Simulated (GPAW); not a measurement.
Consider NaScSe2 (R-3m).

```
Se Sc Na
1.0
     1.95955    1.13135    6.90267
    -1.95955    1.13135    6.90267
     0.00000   -2.26269    6.90267
Se Sc Na
2 1 1
Direct
  0.76042 0.76042 0.76042
  0.23958 0.23958 0.23958
  0.50000 0.50000 0.50000
  0.00000 0.00000 0.00000
```

Absorber: atom 1, with 3 Sc at 2.72 Å and 3 Na at 2.98 Å (distorted octahedral, site symmetry 3m). Method: GPAW, PBE, full core hole (charged cell), 12-atom cell with 6.8 Å between holes, 3×3×2 k points, dipole transitions, Gaussian full width 2.33 eV up to 4 eV, rising linearly to 3.5 eV at 25 eV.

**Question.** Where do the maxima of the Se K edge fall?

Main maxima up to 30 eV above the zero (height): 2.2 eV (0.82), 7.4 eV (1.54), 17.0 eV (0.96) and 20.8 eV (0.99). A K edge sees empty p states; the first features are Se p mixed into the empty d states of the Sc neighbours, and the broad ones above probably into the cations' higher empty bands. 

The Se K spectrum (energy from the lowest empty level; intensity scaled to a mean of 1 over the first 20 eV; polarised curves are means over the symmetry-equivalent atoms):

| E (eV) | isotropic | ε ⊥ c | ε ∥ c |
| --- | --- | --- | --- |
| -2.0 | 0.01 | 0.01 | 0.01 |
| -1.0 | 0.08 | 0.07 | 0.09 |
| 0.0 | 0.30 | 0.31 | 0.29 |
| 1.0 | 0.64 | 0.69 | 0.53 |
| 2.0 | 0.82 | 0.89 | 0.69 |
| 3.0 | 0.77 | 0.74 | 0.83 |
| 4.0 | 0.89 | 0.76 | 1.16 |
| 5.0 | 1.20 | 1.08 | 1.43 |
| 6.0 | 1.41 | 1.44 | 1.34 |
| 7.0 | 1.53 | 1.69 | 1.20 |
| 8.0 | 1.50 | 1.65 | 1.20 |
| 9.0 | 1.28 | 1.32 | 1.18 |
| 10.0 | 1.03 | 1.01 | 1.07 |
| 11.0 | 0.92 | 0.88 | 0.99 |
| 12.0 | 0.91 | 0.85 | 1.02 |
| 13.0 | 0.89 | 0.80 | 1.06 |
| 14.0 | 0.84 | 0.75 | 1.03 |
| 15.0 | 0.86 | 0.79 | 1.00 |
| 16.0 | 0.93 | 0.91 | 0.98 |
| 17.0 | 0.96 | 1.00 | 0.90 |
| 18.0 | 0.95 | 0.99 | 0.85 |
| 19.0 | 0.94 | 0.96 | 0.91 |
| 20.0 | 0.97 | 0.98 | 0.95 |
| 21.0 | 0.99 | 1.01 | 0.93 |
| 22.0 | 0.95 | 0.98 | 0.89 |
| 23.0 | 0.93 | 0.94 | 0.91 |
| 24.0 | 0.95 | 0.96 | 0.94 |
| 25.0 | 0.99 | 0.99 | 0.98 |
| 26.0 | 1.01 | 1.01 | 1.00 |
| 27.0 | 1.04 | 1.05 | 1.00 |
| 28.0 | 1.08 | 1.13 | 0.98 |
| 29.0 | 1.10 | 1.17 | 0.96 |
| 30.0 | 1.08 | 1.13 | 0.99 |
| 31.0 | 1.09 | 1.09 | 1.09 |
| 32.0 | 1.14 | 1.11 | 1.19 |

The script folds with a Gaussian, whereas the core hole's own line is a Lorentzian, so the onset is too steep and the first peak too high. The mesh is coarse (0.46 Å⁻¹ between points), so small maxima may be mesh ripples. Lifetime broadening is put in by hand, and intensities beyond about 20 eV depend on it and on the partial waves. The structure is a published determination, not relaxed.

Run times and hardware (GPAW, PBE, NaScSe2, cutoff 500 eV), all on 4 MPI ranks of Intel Xeon Platinum 8488C (Sapphire Rapids), shared host:

| run | atoms | k-mesh | spectrum's k-mesh | empty bands | core hole | wall time |
| --- | --- | --- | --- | --- | --- | --- |
| SCF | 4 | 7×7×7 | – | – | – | 48 s |
| core-level spectrum | 12 | 3×3×2 | 3×3×2 | 181 | FCH | 99 s |

[Banner, clock and machine lines of the logs are left out without a mark of their own.]

[Logs are printed without paths, hosts, clocks, repeated set-up lines and the standing remarks that a program may print on its own settings, such as how far it seeks lower states.]

[Hosts, paths, dates, database ids (printed as entryN), source tags and the programs' standing remarks are cut or masked in the printed files.]

[Lists of maxima count a maximum above −3 eV only where it reaches 4 % of the highest in the window and stands out from its surroundings by 2 % of it (1.5 % where it reaches 55 %); shoulders and weaker maxima are passed over, and of the rest the first, up to two pre-edge ones and the few strongest are named.]
